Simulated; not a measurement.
# Angle-resolved view of trilayer Nb2CS2, part 2 of 2

Aim: the bands that angle-resolved photoemission would see on trilayer Nb2CS2, and the vacuum level.

DFT, PBEsol, plane-wave PAW, default files, scalar-relativistic.

So far: Set-up; Bands by layer.

**2. Bands by layer (continued)**

Sums over each group's atoms; a table of it gives point samples, which can step over narrow peaks. DOS of the group against E, zero at the Fermi level; 7 of 16 lines; values in states/eV:

```csv
E (eV),other layers: S 3p,other layers: Nb 4d,middle: Nb 4d,other layers: S 3s,layer 1: S 3p,layer 2: Nb 4d,layer 3: C 2p
-15,0,0,0,0,0,0,0
-14,0.00771,0.00469,0.00438,0.460,2.3e-4,2.0e-4,4.9e-4
-13,0.134,0.209,0.148,3.35,0.0203,0.0513,0.00979
-12,0.0262,0.201,0.129,1.63,0.00591,0.0946,8.5e-4
-11,0.0479,1.33,0.887,0.770,0.00810,0.442,0.00723
-10,0,0,0,0,0,0,0
-9,0,0,0,0,0,0,0
-8,0,0,0,0,0,0,0
-7,0.0195,0.0137,0.0125,8.2e-4,0.00201,0.00408,0.00505
-6,1.12,1.02,0.668,0.146,0.130,0.317,0.479
-5,3.50,1.68,1.12,0.158,0.531,0.565,0.719
-4,3.53,2.50,1.83,0.129,0.654,0.900,1.15
-3,4.01,1.54,0.948,0.214,0.975,0.447,0.170
-2,5.97,1.59,1.00,0.254,1.33,0.558,0.220
-1,2.20,1.12,0.694,0.0416,0.440,0.379,0.199
0,1.33,1.21,0.737,0.0112,0.282,0.383,0.151
1,0.851,1.88,1.20,0.0217,0.182,0.628,0.110
```

This run's widths, added to any smearing of the DOS itself: Gaussian 0.6 eV, Lorentzian 0.2 eV plus 0.03 an eV of depth. Intensity against binding energy, zero at the Fermi level; values in % of the maximum within 13 eV:

```csv
binding energy (eV),21.2 eV,60 eV,1486.7 eV,5414.7 eV,9251.7 eV
-1,1.57,1.62,1.75,0.709,0.496
0,15.5,12.7,15.9,5.56,3.41
1,36.4,36.2,38.6,13.8,8.63
2,57.2,72.1,69.4,27.1,18.5
3,60.0,69.6,69.3,26.8,18.1
4,89.3,89.4,80.5,29.5,19.1
5,69.5,72.0,65.4,26.2,18.6
6,33.6,32.9,32.2,15.0,12.0
7,7.11,7.23,7.44,3.67,3.03
8,1.87,2.55,2.84,1.75,1.55
9,1.31,2.66,3.17,2.31,2.15
10,2.63,7.22,8.02,5.91,5.53
11,13.7,41.6,41.3,29.0,26.9
12,-,35.5,66.9,64.9,64.4
13,-,33.8,72.4,74.7,75.6
14,-,7.99,18.1,19.5,20.2
15,-,2.06,4.13,4.19,4.25
```

Maxima picked by a test of local sharpness, so broad peaks and shoulders can be missing; peaks within 0.45 eV of a curve's cut are left out. Valence peaks, by row:

```csv
photon energy (eV),binding energy (eV),height (% of the maximum within 13 eV),main shell,its share (%)
21.2,4.35,100,Nb 4d,64.92
21.2,2.45,66.33,Nb 4d,65.7
60,12.45,48.27,S 3s,81.75
60,11.05,42.06,C 2s,69.92
60,4.35,100,C 2p,38.7
60,2.35,81.26,S 3p,66.52
1487,12.5,100,S 3s,85.3
1487,11.1,41.95,S 3s,34.43
1487,4.35,87.39,Nb 4d,71.4
1487,2.45,80.43,Nb 4d,52.36
5415,12.5,100,S 3s,92.14
5415,4.35,32.15,Nb 4d,61.72
5415,2.45,31.51,Nb 4d,42.55
9252,12.5,100,S 3s,92.79
9252,4.4,20.97,Nb 4d,51.38
9252,2.45,21.54,Nb 4d,33.99
```

The planar mean, electrostatic potential oscillates, so the rows of the table below give means over windows of 1 Å about each position, cut where the curve ends. Its maxima inside the range that stand out by 2 % of the span (Å: eV): 8.6: -5.60, 10.9: -9.65, 12.8: -5.75, 14.8: 4.18, 16.8: -5.79, 19.2: -9.50, 21.0: -5.79, 23.0: 4.18, 24.9: -5.75, 26.9: -9.65, 29.2: -5.60. Its minima: 8.1: -7.37, 9.6: -18.7, 11.8: -18.6, 13.3: -7.44, 16.2: -7.41, 17.7: -18.7, 20.1: -18.7, 21.6: -7.41, 24.5: -7.44, 26.0: -18.6, 28.2: -18.7, 29.7: -7.37.

From the Fermi level. Table of planar mean, electrostatic potential by z; means over each step:

```csv
z (Å),"planar mean, electrostatic potential (eV)"
0,5.64
1,5.64
2,5.64
3,5.64
4,5.64
5,5.63
6,5.48
7,1.91
8,-6.57
9,-11.3
10,-13.8
11,-10.6
12,-15.8
13,-6.94
14,-2.52
15,2.93
16,-5.96
17,-9.34
18,-15.2
19,-9.91
20,-16.2
21,-7.64
22,-4.30
23,3.35
24,-4.62
25,-7.80
26,-16.1
27,-9.97
28,-15.5
29,-8.90
30,-5.76
31,3.59
32,5.56
33,5.64
34,5.64
35,5.64
36,5.64
37,5.64
```

The intensity has structure finer than the step of the table below, so its rows give means over 1 eV, whole bins alone (the curve runs from -15.9 to 1.38 eV). Peaks (eV: height): S K-beta -2.4: 99.9; S K-beta, E along x -2.4: 92.6; S K-beta, E along y -2.4: 92.6; S K-beta, E along z -2.3: 115; S L2,3 -12.4: 100.0.

Shapes are the site's partial DOS without matrix elements, which overweights lines from ligand s bands. Intensity against emission energy less the core level's binding energy, zero at the Fermi level; means over each step; 7 of 10 lines; values in % of the unpolarised maximum:

```csv
emission energy less the core level's binding energy (eV),S K-beta,"S K-beta, E along x","S K-beta, E along y","S K-beta, E along z","S L2,3",Nb L-beta2,C K
-15,0.487,0.477,0.477,0.505,2.41,4.05,0.0839
-14,0.923,0.922,0.922,0.924,13.7,7.35,0.190
-13,2.00,1.88,1.88,2.24,61.2,14.3,0.515
-12,1.78,1.48,1.48,2.40,53.5,18.9,0.349
-11,1.35,1.23,1.23,1.58,11.2,19.0,0.376
-10,1.34,1.31,1.31,1.40,2.44,13.2,0.293
-9,1.83,1.82,1.82,1.85,0.948,10.8,0.434
-8,3.12,3.12,3.12,3.11,0.580,14.2,0.854
-7,8.24,8.25,8.25,8.21,0.661,26.5,5.00
-6,26.3,26.1,26.1,26.8,2.50,52.0,27.9
-5,56.5,60.8,60.8,48.1,2.97,83.8,54.8
-4,66.3,66.7,66.7,65.4,3.04,97.7,70.3
-3,83.2,77.9,77.9,93.7,4.27,86.6,16.7
-2,87.2,80.7,80.7,100,4.38,72.3,13.9
-1,43.6,42.5,42.5,45.6,0.944,54.0,12.0
0,15.9,14.9,14.9,17.0,0.290,32.8,3.93
```

Window up to 1.8 eV. Shell moments, by row:

```csv
element,shell,occupied states an atom,centre of occupied part (eV),rms width of occupied part (eV),centre up to the window's top (eV),rms width up to the window's top (eV)
S,3s,1.738,-11.61,2.871,-11.51,3.083
S,3p,4.282,-3.261,1.747,-2.958,1.997
Nb,5s,0.5092,-9.411,3.927,-9.143,4.226
Nb,5p*,0.2631,-5.172,3.652,-4.237,4.066
Nb,4d,4.013,-4.422,3.083,-2.973,3.631
C,2s,1.232,-10.43,2.236,-10.31,2.494
C,2p,3.147,-4.216,1.498,-3.795,2.039
```

Shapes are the site's partial DOS without matrix elements, which overweights lines from ligand s bands. Emission peaks, by row:

```csv
line,energy (eV),height (%)
S K-beta,-4.25,66.28
S K-beta,-2.4,100
"S K-beta, E along x",-4.4,69.58
"S K-beta, E along x",-2.4,92.71
"S K-beta, E along y",-4.4,69.58
"S K-beta, E along y",-2.4,92.71
"S K-beta, E along z",-2.3,114.9
"S L2,3",-12.45,100
"S L2,3",-11.1,13.61
"S L2,3",-2.3,5.882
Nb L-beta2,-11.2,19.89
Nb L-beta2,-4.2,100
C K,-4.4,100
C K,-1.95,14.85
C K,-1.15,14.92
C K,-0.6,10.6
C K,-0.1,5.915
"C K, E along x",-5.6,42.71
"C K, E along x",-4.4,125.4
"C K, E along x",-2,13.01
"C K, E along x",-1.15,19.13
"C K, E along x",-0.6,14.19
"C K, E along x",-0.1,7.583
"C K, E along y",-5.6,42.71
"C K, E along y",-4.4,125.4
"C K, E along y",-2,13.01
"C K, E along y",-1.15,19.13
"C K, E along y",-0.6,14.19
"C K, E along y",-0.1,7.583
"C K, E along z",-5.85,27.82
"C K, E along z",-4.85,54.96
"C K, E along z",-4,104.5
"C K, E along z",-2.6,19.93
"C K, E along z",-1.95,18.71
```

The spectra weight each projected shell by its atomic cross section (Dirac–Hartree–Slater) and angular factor, for unpolarised light with the analyser at 54.7° from the beam. Broadening, on top of any smearing of the DOS itself: a Gaussian of 0.6 eV and a Lorentzian of 0.2 eV plus 0.03 times the binding energy (full widths), Fermi edge at 20 K. Each atom is damped by exp[−depth/(λ cos θ)], θ = 30° from the normal, λ from the universal curve. Curves are cut 10 eV under the photon energy, above any shell that the free atom's threshold puts out of reach, or at the lower edge of the window: 11.2 eV at 21.2 eV, 15.9 eV at 60 eV, 15.9 eV at 1486.7 eV, 15.9 eV at 5414.7 eV and 15.9 eV at 9251.7 eV. A star in tables and legends marks shells that hold the states left over by the projection (0.8 % of the filled ones), a stand-in for orbitals that the files don't project on. Dipole terms alone, which is rough above 3 keV; no background, satellites or final-state effects.

How the area divides among the shells (%):

```csv
shell,21.2 eV,60 eV,1486.7 eV,5414.7 eV,9251.7 eV
S 3s,0.0,15.6,29.9,54.8,63.9
S 3p,16.9,36.2,19.2,11.0,7.8
Nb 5s,0.0,0.4,1.8,6.0,9.4
Nb 4d,66.9,20.7,45.2,24.4,15.4
C 2s,1.0,8.4,3.3,3.0,2.8
C 2p,15.1,18.7,0.3,0.1,0.0
```

Cross sections used, in Mb an electron:

```csv
shell,21.2 eV,60 eV,1486.7 eV,5414.7 eV,9251.7 eV
S 3s,-,0.19,9.8e-4,4.3e-5,1.0e-5
S 3p,1.1,0.18,2.5e-4,3.5e-6,5.0e-7
Nb 5s,0.024,0.022,2.0e-4,1.6e-5,5.1e-6
Nb 4d,5.1,0.14,6.5e-4,8.3e-6,1.1e-6
C 2s,0.58,0.38,3.1e-4,6.8e-6,1.3e-6
C 2p,2.7,0.33,9.8e-6,5.9e-8,6.5e-9
```

Regions along c: top from 27.7 to 33.9 Å, middle from 16.7 to 21.1 Å.

States with weight above 0.08 nearest the zero at K of the zone, within the window kept, -6.8 to 2.0 eV (levels that the program groups as degenerate share a row):

```csv
E (eV),"weight, total","weight, top","weight, middle"
-3.37,2.00,0.76,0.00
-3.22,2.00,0.95,0.00
-2.76,2.00,0.02,0.42
-2.73,2.00,0.02,0.46
0.55,1.00,0.09,0.35
0.73,1.00,0.20,0.01
0.82,2.00,0.40,0.06
0.82,2.00,0.32,0.02
0.87,2.00,0.02,1.67
0.97,1.00,0.13,0.37
```

States with weight above 0.08 nearest the zero at Γ of the zone, within the window kept, -6.8 to 2.0 eV (levels that the program groups as degenerate share a row):

```csv
E (eV),"weight, total","weight, top","weight, middle"
-0.87,2.00,0.34,0.12
-0.87,2.00,0.37,0.00
-0.84,1.00,0.14,0.19
-0.82,2.00,0.03,1.68
-0.18,1.00,0.15,0.25
-0.14,2.00,0.21,0.33
-0.04,2.00,0.43,0.01
0.03,2.00,0.23,0.29
0.15,1.00,0.12,0.07
0.39,1.00,0.03,0.44
```

The largest force component on a free atom is 0.274 eV/Å, so the geometry isn't quite at rest for these settings. At the Fermi level the DOS is 5.10 states/eV a cell, and on the broadened curves Nb 4d holds 51 % of the total there.

**3. Outcome**

```json
{
 "work function": "5.64 eV",
 "Nb 4d centre of the filled part above −10 eV, from the plotted curve, middle": "-3.43 eV"
}
```

What this shows: The Fermi level of trilayer Nb2CS2 lies 5.64 eV below the vacuum. At 21.2 eV the valence spectrum has its highest listed peaks within 10.8 eV at 2.5 eV (Nb 4d) and 4.3 eV (Nb 4d). At 1486.7 eV the valence spectrum has its highest listed peaks within 13 eV at 2.5 eV (Nb 4d), 4.3 eV (Nb 4d), 11.1 eV (mixed, S 3s leading) and 12.5 eV (S 3s). The shell named is the one with most of the intensity, cross sections included, not always the one with most states there. In the main run, from 1486.7 eV towards hard X-rays the S 3s share grows by 34 points, as its cross section falls more slowly with photon energy than those of the shells it gains on. The run has no spin polarisation and ends without a clear gap; magnetic or distorted states weren't searched for. The in-plane lattice is the parent's, not this functional's own. Runs of this task that aren't shown: a run on the same cell and settings as one shown.

Cost of the run (SCF, states at listed k-points, fields at the nuclei and DOS, PBEsol, Nb2CS2, 15 atoms, k-mesh 12×12×1, cutoff 420 eV): 16 s of wall time on 8 threads of Arm Neoverse V1, shared host.

[Logs are printed without paths, hosts, clocks, repeated set-up lines and the standing remarks that a program may print on its own settings, such as how far it seeks lower states.]

[Hosts, paths, dates, database ids (printed as entryN), source tags and the programs' standing remarks are cut or masked in the printed files.]

[Maps of the electrostatic potential energy from the program leave out the sawtooth potential of an applied field or a dipole correction, so their vacuum need not be flat; work functions include it.]
